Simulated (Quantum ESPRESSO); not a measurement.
# Calculated records

LaSi3Ir (I4mm): zone-centre phonons. Symmetry: I4mm, No. 107, tetragonal system. The conventional cell has a = 4.230 Å, b = 4.230 Å, c = 9.755 Å, α = 90.00°, β = 90.00°, γ = 90.00°. La has 12 Si at 3.11 to 3.33 Å and 5 Ir at 3.35 to 3.37 Å nearest. Si has 2 Ir at 2.37 Å and 6 Si at 2.57 to 2.99 Å and 4 La at 3.13 to 3.33 Å nearest. Si has 1 Ir at 2.35 Å and 4 Si at 2.57 Å and 4 La at 3.11 Å nearest. Nearest to Ir lie 5 Si at 2.35 to 2.37 Å and 5 La at 3.35 to 3.37 Å. Farther neighbours are not listed. The calculation used DFT LDA, scalar-relativistic, plane waves, GBRV ultrasoft pseudopotentials in Quantum ESPRESSO 7.5, with cutoff 40 Ry, 6×6×6 k-mesh, Marzari-Vanderbilt occupations, smearing width 0.02 Ry, response threshold 1.00e-18, q point (0, 0, 0) in one of its runs. The volume per atom is 17.5 Å³ and the highest optical zone-centre mode (no LO-TO term) is 387.8 cm⁻¹. The lowest optical zone-centre mode is 119.2 cm⁻¹ and the imaginary optical modes at the zone centre (no q mesh in this session) are none. At the LDA level the optical modes of LaSi3Ir (I4mm) at the zone centre run from 119 to 388 cm⁻¹. Of the 12 optical modes, 11 are both infrared and Raman active and 1 is Raman active alone. These are harmonic frequencies at zero temperature: anharmonic shifts and linewidths and thermal expansion are left out. Spin-orbit coupling is left out, which can matter for the heavy elements here. In a metal the frequencies hang on the k mesh and the smearing, most of all near Kohn anomalies.

Measured cost of this study's runs, whether or not they are used above (LDA, LaSi3Ir, 5 atoms, k-mesh 6×6×6, cutoff 40 Ry), on shared hosts:

| program | run | hardware | runs | wall time |
| --- | --- | --- | --- | --- |
| Quantum ESPRESSO's pw.x | SCF | 4 MPI ranks of Arm Neoverse V1 | 2 | 29 to 43 s each |
| Quantum ESPRESSO's ph.x | phonons by linear response | 4 MPI ranks of Arm Neoverse V1 | 1 | 22 min |
| Quantum ESPRESSO's dynmat.x | zone-centre modes, IR and Raman | 1 thread of Arm Neoverse V1 | 3 | 0.45 to 0.48 s each |

Each time is that of one step. Some steps read the files of earlier runs, which need not all be listed here.

[Hosts, paths, dates, database ids (printed as entryN), source tags and the programs' standing remarks are cut or masked in the printed files.]
